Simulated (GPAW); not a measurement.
Consider Zn on a Cd site in CdIn2Se4.

```
In Zn Cd Se
1.0
    -2.91964    2.91964    5.99435
     2.91964   -2.91964    5.99435
     5.83927    5.83927    0.00000
In Zn Cd Se
4 1 1 8
Direct
  0.00018 0.49986 0.24628
  0.49986 0.00018 0.75372
  0.49986 0.00018 0.24628
  0.00018 0.49986 0.75372
  0.49909 0.49909 0.00000
  0.00019 0.00019 0.50000
  0.65050 0.13082 0.00000
  0.15680 0.60652 0.50000
  0.61268 0.61268 0.25633
  0.11533 0.11533 0.77707
  0.13082 0.65050 0.00000
  0.60652 0.15680 0.50000
  0.11533 0.11533 0.22293
  0.61268 0.61268 0.74367
```

Absorber: atom 5, with 2 Se at 2.51 Å and 2 Se at 2.52 Å (tetrahedral; the defect atom itself). Method: GPAW, PBE, excited-electron core hole (neutral cell), 14-atom cell with 7.3 Å between holes, 2×2×2 k points, dipole transitions, Gaussian full width 1.67 eV up to 4 eV, rising linearly to 3.5 eV at 25 eV.

Where do the maxima of the Zn K edge fall?

Main maxima up to 27 eV above the zero (height): 4.6 eV (2.22), 11.0 eV (1.20), 18.0 eV (0.99) and 25.4 eV (0.98). A K edge sees empty p states on the absorber. The total-energy difference is 9691.74 eV. One term is added: -30.96 eV, since the hole is spin-paired here and a spin-polarised one costs that much less in the free atom (computed apart). The photon energy is then 9660.78 eV. The tabulated edge of the element is 9659 eV. The functional leaves an error of a few eV in such absolute values.

The Zn K spectrum (energy from the bottom of the conduction band, which holds the excited electron; intensity scaled to a mean of 1 over the first 20 eV):

```tsv
E (eV)	isotropic	ε ∥ x	ε ∥ z
-2.0	0.00	0.00	0.00
-1.4	0.00	0.00	0.00
-0.8	0.00	0.00	0.00
-0.2	0.01	0.02	0.01
0.4	0.06	0.07	0.02
1.0	0.15	0.20	0.07
1.6	0.32	0.42	0.14
2.2	0.55	0.68	0.29
2.8	0.89	0.95	0.77
3.4	1.44	1.25	1.81
4.0	1.99	1.53	2.92
4.6	2.22	1.74	3.19
5.2	2.02	1.85	2.37
5.8	1.63	1.83	1.23
6.4	1.29	1.66	0.54
7.0	1.03	1.40	0.31
7.6	0.92	1.19	0.36
8.2	0.90	1.06	0.58
8.8	0.93	0.97	0.85
9.4	1.01	0.95	1.13
10.0	1.11	0.98	1.37
10.6	1.19	1.03	1.50
11.2	1.19	1.05	1.47
11.8	1.15	1.05	1.35
12.4	1.09	1.03	1.19
13.0	0.98	0.97	0.99
13.6	0.85	0.89	0.76
14.2	0.72	0.78	0.58
14.8	0.63	0.69	0.50
15.4	0.61	0.66	0.52
16.0	0.68	0.71	0.63
16.6	0.81	0.83	0.78
17.2	0.93	0.94	0.92
17.8	0.99	0.98	1.01
18.4	0.97	0.94	1.03
19.0	0.91	0.87	0.99
19.6	0.84	0.81	0.90
20.2	0.78	0.77	0.79
20.8	0.73	0.75	0.69
21.4	0.70	0.73	0.63
22.0	0.70	0.73	0.64
22.6	0.73	0.74	0.71
23.2	0.80	0.79	0.82
23.8	0.88	0.87	0.90
24.4	0.94	0.95	0.93
25.0	0.97	1.00	0.92
25.6	0.98	1.02	0.89
26.2	0.97	1.00	0.90
26.8	0.95	0.95	0.96
27.4	0.94	0.89	1.04
```

The script folds with a Gaussian, whereas the core hole's own line is a Lorentzian, so the onset is too steep and the first peak too high. In so small a cell the defects form an ordered array, and no site is far from one. The mesh is coarse (0.46 Å⁻¹ between points), so small maxima may be mesh ripples. Lifetime broadening is put in by hand, and intensities beyond about 20 eV depend on it and on the partial waves; weight that the partial waves miss at high energy is lost.

Run times and hardware (GPAW, PBE, ZnCdIn4Se8, 14 atoms, cutoff 400 eV), all on 4 MPI ranks of Arm Neoverse V1, shared host:

| run | k-mesh | spectrum's k-mesh | empty bands | core hole | wall time |
| --- | --- | --- | --- | --- | --- |
| SCF | 3×3×3 | – | – | – | 41 s |
| core-level spectrum | 2×2×2 | 2×2×2 | 191 | XCH | 2.1 min |

[Banner, clock and machine lines of the logs are left out without a mark of their own.]

[Logs are printed without paths, hosts, clocks, repeated set-up lines and the standing remarks that a program may print on its own settings, such as how far it seeks lower states.]

[Hosts, paths, dates, database ids (printed as entryN), source tags and the programs' standing remarks are cut or masked in the printed files.]

[Lists of maxima count a maximum above −3 eV only where it reaches 4 % of the highest in the window and stands out from its surroundings by 2 % of it (1.5 % where it reaches 55 %); shoulders and weaker maxima are passed over, and of the rest the first, up to two pre-edge ones and the few strongest are named.]
